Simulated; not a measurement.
# ρ(T) of BaAs2Rh2 (I4/mmm) in two numbers

Aim: condense the phonon-limited resistivity of BaAs2Rh2 (I4/mmm) into a transport Debye temperature and an amplitude, and test the fit on a temperature held back.

The resistivities were computed with an electronic-structure code (DFT PBEsol, scalar-relativistic, plane waves, PAW) from the linearised Boltzmann equation with harmonic phonons, on q 4×4×4, k 12×12×12, scattering 20×20×20; the fit below is done by hand on them.

**1. What is given**

It takes space group I4/mmm (No. 139, tetragonal). The conventional cell has a = 4.015 Å, b = 4.015 Å, c = 12.801 Å, α = 90.00°, β = 90.00°, γ = 90.00°. Ba on site a has 8 As at 3.37 Å as nearest neighbours. Around As on site e lie 4 Rh at 2.44 Å and 4 Ba at 3.37 Å. Around Rh on site d lie 4 As at 2.44 Å.

This is the relaxed cell of the run, from steps not shown here.

The mean resistivity of the three axes from 50 to 800 K, with one row held back; the colder rows stay outside the fit and test it at the end:

| T (K) | ρ (μΩ cm) |
| --- | --- |
| 50 | 2.635 |
| 80 | 6.52 |
| 100 | ? |
| 150 | 16.07 |
| 200 | 22.67 |
| 273 | 32.12 |
| 300 | 35.61 |
| 400 | 48.54 |
| 500 | 61.59 |
| 600 | 74.78 |
| 800 | 101.8 |

**2. Model and fit**

Bloch and Grüneisen's form is ρ(T) = A (T/Θ)⁵ J₅(Θ/T), with J₅(z) the integral of x⁵/((eˣ − 1)(1 − e⁻ˣ)) from 0 to z. It goes as T⁵ far below Θ and as A T/(4Θ) far above. For a trial Θ the best A is the geometric mean of ρ/[(T/Θ)⁵ J₅] over the rows, and the scatter of that ratio measures the fit:

| Θ (K) | A (μΩ cm) | scatter (%) |
| --- | --- | --- |
| 128 | 57.30 | 16.0 |
| 172 | 80.43 | 8.7 |
| 192 | 91.86 | 5.0 |
| 214 | 105.2 | 2.3 |
| 236 | 119.5 | 5.4 |
| 268 | 141.9 | 12.4 |
| 320 | 183.5 | 24.6 |

The scatter is least at Θ = 214 K, with A = 105.2 μΩ cm (2.3 % r.m.s.).

| T (K) | computed | fit |
| --- | --- | --- |
| 50 | 2.635 | 2.570 |
| 80 | 6.52 | 6.776 |
| 150 | 16.07 | 16.50 |
| 200 | 22.67 | 23.08 |
| 273 | 32.12 | 32.44 |
| 300 | 35.61 | 35.85 |
| 400 | 48.54 | 48.39 |
| 500 | 61.59 | 60.84 |
| 600 | 74.78 | 73.23 |
| 800 | 101.8 | 97.94 |

**3. Prediction and check**

At T = 100 K, Θ/T = 2.140, J₅ = 4.109 and (T/Θ)⁵ = 0.02228, so the fit gives 9.632 μΩ cm. The computed value is 9.269 μΩ cm: the fit is off by +3.92 %. Outside its range, at 20 K, it gives 0.0893 against 0.147 μΩ cm computed, 0.61 times that. Among the rows used, the largest miss is +3.9 %, at 80 K.

**4. What the two numbers mean**

Θ = 214 K is 1.43 times ħω_log/k_B (150 K) and 0.56 of the highest phonon frequency (385 K). The high-temperature slope of the fit, A/(4Θ), is 0.123 μΩ cm/K. The same slope from the run's transport coupling and plasma energy, 2π k_B λ_tr/(ħ ε₀ ω_p²) with λ_tr = 0.524, 0.524, 0.522 (xx, yy, zz) and ħω_p = 4.1, 4.1, 4.16 (xx, yy, zz) eV, is 0.124 μΩ cm/K in the mean of the axes, +1.1 % from it. For comparison, the computed rows rise by 0.135 μΩ cm/K between the two hottest.

**5. Summary of results**

| Quantity | Value |
| --- | --- |
| Θ | 214 K |
| A | 105.2 μΩ cm |
| scatter of the fit | 2.3 % |
| held-back row at 100 K, fit against computed | 9.632 against 9.269 μΩ cm |

**Reading.** Two numbers, Θ = 214 K and A = 105 μΩ cm, hold the computed ρ(T) from 50 to 800 K within 2.32 % r.m.s. and predict the held-back row within 3.92 %. At 20 K, outside the rows fitted, it gives 0.61 times the computed value. By the run's own test the resistivity at 300 K moves by 3 % between its two finest scattering meshes, in the component that moves most. The relaxed volume lies -4.2 % from the database entry, whose temperature is not recorded here; volume shifts the phonons and ρ. The fit describes the calculation: impurities, thermal expansion, changes of phase and anharmonicity are in neither.

The run (DFPT phonons and electron-phonon coupling, PBEsol, BaAs2Rh2, 5 atoms, k-mesh 12×12×12, cutoff 420 eV, q-mesh 4×4×4, dense mesh 20×20×20) took 5.4 min on 1 × NVIDIA GB200 with 16 threads of Arm Neoverse V2, shared host.

[Hosts, paths, dates, database ids (printed as entryN), source tags and the programs' standing remarks are cut or masked in the printed files.]
